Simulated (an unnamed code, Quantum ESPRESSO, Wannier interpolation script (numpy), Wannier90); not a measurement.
# Berry curvature and Hall response of FeNi, part 2 of 4

Wanted: a Wannier model of FeNi with spin–orbit coupling, checked against the run, and its Hall response.

Quantum ESPRESSO and Wannier90; PBE, plane waves, spinors with spin–orbit coupling; Wannier interpolation.

So far. Step 2 (The state with spin–orbit coupling): The run ends ferromagnetic, in the typed pattern.

### 7. Check of the interpolation

Level of this step: PBE plane-wave DFT on spinors with spin-orbit coupling, PseudoDojo norm-conserving fully relativistic potentials; Wannier interpolation (Wannier90).

Before any sum the model is held against the path.

File w.win:

```
(the same file with)
geninterp = true
```

Run with:

```console
> OMP_NUM_THREADS=1 postw90.x w > geninterp.out
```

What it wrote:

```text
[excerpt: banners, tables of k-points and intermediate centres left out]
                                    SYSTEM
                                    ------
                              Lattice Vectors (Ang)
                    a_1     1.437016  -1.981312   0.000000
                    a_2     1.437016   1.981312   0.000000
                    a_3     0.000000   0.000000   3.949288
                   Unit Cell Volume:      22.48864  (Ang^3)
                        Reciprocal-Space Vectors (Ang^-1)
                    b_1     2.186192  -1.585612   0.000000
                    b_2     2.186192   1.585612  -0.000000
                    b_3    -0.000000   0.000000   1.590967
 *----------------------------------------------------------------------------*
 |   Site       Fractional Coordinate          Cartesian Coordinate (Ang)     |
 +----------------------------------------------------------------------------+
 | fe   1   0.00000   0.00000   0.00000   |    0.00000   0.00000   0.00000    |
 | ni   1   0.50000   0.50000   0.50000   |    1.43702   0.00000   1.97464    |
 *----------------------------------------------------------------------------*
 *-------------------------------- POSTW90 -----------------------------------*
 |  Number of Wannier Functions               :                36             |
 |  Number of electrons per state             :                 1             |
 |  Scissor shift applied to conduction bands :             0.000             |
 |  Number of valence bands                   :       not defined             |
 |  Fermi energy (eV)                         :             0.000             |
 |  Output verbosity (1=low, 5=high)          :                 1             |
 |  Timing Level (1=low, 5=high)              :                 1             |
[... cut ...]
 *----------------------------------------------------------------------------*
 *------------------------Generic Band Interpolation--------------------------*
 |  Compute Properties at given k-points      :                 T             |
 |  Calculate band gradients                  :                 F             |
 |  Write data into a single file             :                 T             |
 *----------------------------------------------------------------------------*
 *---------------------------------- K-MESH ----------------------------------*
 +----------------------------------------------------------------------------+
 |                    Distance to Nearest-Neighbour Shells                    |
 |                    ------------------------------------                    |
 |          Shell             Distance (Ang^-1)          Multiplicity         |
 |          -----             -----------------          ------------         |
 +----------------------------------------------------------------------------+
 | The b-vectors are chosen automatically                                     |
 | The following shells are used:                       1,  2,  3             |
 +----------------------------------------------------------------------------+
 |                        Shell   # Nearest-Neighbours                        |
 |                        -----   --------------------                        |
 |                          1               2                                 |
 |                          2               4                                 |
 |                          3               2                                 |
 +----------------------------------------------------------------------------+
 | Completeness relation is fully satisfied [Eq. (B1), PRB 56, 12847 (1997)]  |
 +----------------------------------------------------------------------------+
 |                  b_k Vectors (Ang^-1) and Weights (Ang^2)                  |
 |                  ----------------------------------------                  |
 |            No.         b_k(x)      b_k(y)      b_k(z)        w_b           |
 |            ---        --------------------------------     --------        |
 +----------------------------------------------------------------------------+
 |                           b_k Directions (Ang^-1)                          |
 |                           -----------------------                          |
 |            No.           x           y           z                         |
 |            ---        --------------------------------                     |
 +----------------------------------------------------------------------------+
 Reading restart information from file w.chk :
 written on   at 20:44:34 ... done
 *---------------------------------------------------------------------------*
 |                      Generic Band Interpolation routines                  |
 *---------------------------------------------------------------------------*
 |                                All done.                                  |
 *---------------------------------------------------------------------------*
 *===========================================================================*
 *===========================================================================*
 All done: postw90 exiting
```

Wannier model against the run's bands. Electronic bands along the path, in eV, zero at the Fermi level; # counts the bands kept:

```
  point    #15    #16    #17    #18    #19    #20    #21   #22
      Γ  -1.17  -0.92  -0.57  -0.41  -0.21   0.17   0.20  1.65
halfway  -1.43  -1.31  -0.47   0.17   0.45   0.58   0.66  1.64
      Y   0.14   0.17   0.32   0.34   0.86   1.46   1.53  2.52
halfway  -0.71   0.34   0.81   0.90   1.18   1.45   1.50  2.92
     C0  -0.97   0.35   0.53   0.58   0.96   1.24   3.19  4.17
halfway  -1.34  -1.15  -0.73  -0.42   1.29   1.42   1.73  1.86
     Σ0  -0.96   0.35   0.53   0.58   0.96   1.24   3.19  4.17
halfway  -1.26  -1.04  -0.86  -0.84  -0.49  -0.06   1.31  2.00
      Γ  -1.17  -0.92  -0.57  -0.41  -0.21   0.17   0.20  1.65
halfway  -1.24  -1.20  -1.06  -0.91  -0.75  -0.52  -0.17  1.49
      Z  -1.36  -1.30  -1.22  -0.97  -0.68  -0.66  -0.54  0.99
```

The same for DFT:

```
point    #15    #16    #17    #18    #19    #20    #21   #22
    Γ  -1.17  -0.92  -0.57  -0.41  -0.21   0.17   0.20  1.65
    Y   0.14   0.17   0.32   0.34   0.86   1.46   1.53  2.52
   C0  -0.95   0.33   0.52   0.59   0.94   1.24   3.21  4.05
   Σ0  -0.95   0.33   0.52   0.59   0.94   1.24   3.21  4.05
    Γ  -1.17  -0.92  -0.57  -0.41  -0.21   0.17   0.20  1.65
    Z  -1.36  -1.30  -1.22  -0.97  -0.68  -0.66  -0.54  0.99
```

Read from the output:

```yaml
miss_along_the_path_near_the_fermi_energy_r_m_s: 0.011 eV
miss_along_the_path_near_the_fermi_energy_largest: 0.0958 eV
```

### 8. Hall conductivity by postw90

postw90 sums the same curvature point by point at zero temperature, here on a coarse mesh as a check of size and sign.

File w.win:

```
(the same file with)
berry = true
berry_task = ahc
berry_kmesh = 14 14 8
berry_curv_adpt_kmesh = 5
berry_curv_adpt_kmesh_thresh = 200
fermi_energy_min = 17.5911
fermi_energy_max = 19.5911
fermi_energy_step = 0.1
```

Run with:

```console
> OMP_NUM_THREADS=1 mpirun -n 2 postw90.x w > ahc.out
```

What it wrote:

```text
[excerpt: banners, tables of k-points and intermediate centres left out]
                                    SYSTEM
                                    ------
                              Lattice Vectors (Ang)
                    a_1     1.437016  -1.981312   0.000000
                    a_2     1.437016   1.981312   0.000000
                    a_3     0.000000   0.000000   3.949288
                   Unit Cell Volume:      22.48864  (Ang^3)
                        Reciprocal-Space Vectors (Ang^-1)
                    b_1     2.186192  -1.585612   0.000000
                    b_2     2.186192   1.585612  -0.000000
                    b_3    -0.000000   0.000000   1.590967
 *----------------------------------------------------------------------------*
 |   Site       Fractional Coordinate          Cartesian Coordinate (Ang)     |
 +----------------------------------------------------------------------------+
 | fe   1   0.00000   0.00000   0.00000   |    0.00000   0.00000   0.00000    |
 | ni   1   0.50000   0.50000   0.50000   |    1.43702   0.00000   1.97464    |
 *----------------------------------------------------------------------------*
 *-------------------------------- POSTW90 -----------------------------------*
 |  Number of Wannier Functions               :                36             |
 |  Number of electrons per state             :                 1             |
 |  Scissor shift applied to conduction bands :             0.000             |
 |  Number of valence bands                   :       not defined             |
 |  Fermi energy     :      21 steps from   17.591 to   19.591 eV             |
 |  Output verbosity (1=low, 5=high)          :                 1             |
 |  Timing Level (1=low, 5=high)              :                 1             |
[... cut ...]
 ==========    -2.5562     3.8645  -203.0325
 Fermi energy (ev):   18.5911
  Points triggering refinement:    4( 0.26%)
 AHC (S/cm)       x          y          z
 ==========     1.2076    29.0554  -615.7213
 Fermi energy (ev):   18.6911
  Points triggering refinement:    4( 0.26%)
 AHC (S/cm)       x          y          z
 ==========     4.1866   -32.9104  -668.1937
 Fermi energy (ev):   18.7911
  Points triggering refinement:    0( 0.00%)
 AHC (S/cm)       x          y          z
 ==========     0.9350     1.4127  -239.4429
 Fermi energy (ev):   18.8911
  Points triggering refinement:    4( 0.26%)
 AHC (S/cm)       x          y          z
 ==========     0.0143     0.5985  -151.2261
 Fermi energy (ev):   18.9911
  Points triggering refinement:    0( 0.00%)
 AHC (S/cm)       x          y          z
 ==========     1.1506    -0.5172    44.5275
 Fermi energy (ev):   19.0911
  Points triggering refinement:    2( 0.13%)
 AHC (S/cm)       x          y          z
 ==========    -7.7216    56.8960    36.2162
 Fermi energy (ev):   19.1911
  Points triggering refinement:    0( 0.00%)
 AHC (S/cm)       x          y          z
 ==========     2.1662     5.9049  -111.0704
 Fermi energy (ev):   19.2911
  Points triggering refinement:    0( 0.00%)
 AHC (S/cm)       x          y          z
 ==========    -1.6061     1.2681    48.4207
 Fermi energy (ev):   19.3911
  Points triggering refinement:    0( 0.00%)
 AHC (S/cm)       x          y          z
 ==========     2.5277     6.3380    28.8200
 Fermi energy (ev):   19.4911
  Points triggering refinement:    0( 0.00%)
 AHC (S/cm)       x          y          z
 ==========    -0.4978    16.9992   -86.7731
 Fermi energy (ev):   19.5911
  Points triggering refinement:    0( 0.00%)
 AHC (S/cm)       x          y          z
 ==========    -0.3950    37.4623   -61.2436
 *===========================================================================*
 *===========================================================================*
 All done: postw90 exiting
```

T = 0 K, mesh [14, 14, 8]. The anomalous Hall conductivity by shift of the Fermi energy, zero at the Fermi energy typed for the model:

```
shift of the Fermi energy (eV)  yz (S/cm)  zx (S/cm)  xy (S/cm)
                        -1.000        9.7        2.5      -1144
                        -0.900      -24.3       31.1       -884
                        -0.800       10.5      -23.8       -986
                        -0.700       -6.8      -18.3      -1367
                        -0.600      -44.7        5.7       -766
                        -0.500          9       -115       -165
                        -0.400       -9.1        3.9       -787
                        -0.300      -19.8       10.9       -379
                        -0.200       -1.3        0.9       -270
                        -0.100       -2.6        3.9       -203
                         0.000        1.2       29.1       -616
                         0.100        4.2      -32.9       -668
                         0.200        0.9        1.4       -239
                         0.300          0        0.6       -151
                         0.400        1.2       -0.5       44.5
                         0.500       -7.7       56.9       36.2
                         0.600        2.2        5.9       -111
                         0.700       -1.6        1.3       48.4
                         0.800        2.5        6.3       28.8
                         0.900       -0.5         17      -86.8
                         1.000       -0.4       37.5      -61.2
```

The scan is centred on the Fermi energy typed for the model. At zero temperature and on this coarse mesh it is a rough check: at zero shift it gives (1, 29, -616) S/cm, and the dense sum at 300 K, made further on, gives (0, 0, -607) at a Fermi energy moved by -27 meV.

(Continued in part 3 of 4.)

[Logs and program files are shortened in this print: banners, set-up blocks, solver, clock and traceback lines can be left out without a mark of their own.]

[Logs are printed without paths, hosts, clocks, repeated set-up lines and the standing remarks that a program may print on its own settings, such as how far it seeks lower states.]

[Hosts, paths, dates, database ids (printed as entryN), source tags and the programs' standing remarks are cut or masked in the printed files.]

[Where a cell is said to come from a database of computed structures, the database is the Materials Project.]

[Lattice constants of own cells that a recipe calls measured were typed without a cited source.]

[This study's Quantum ESPRESSO runs used version 7.5.]
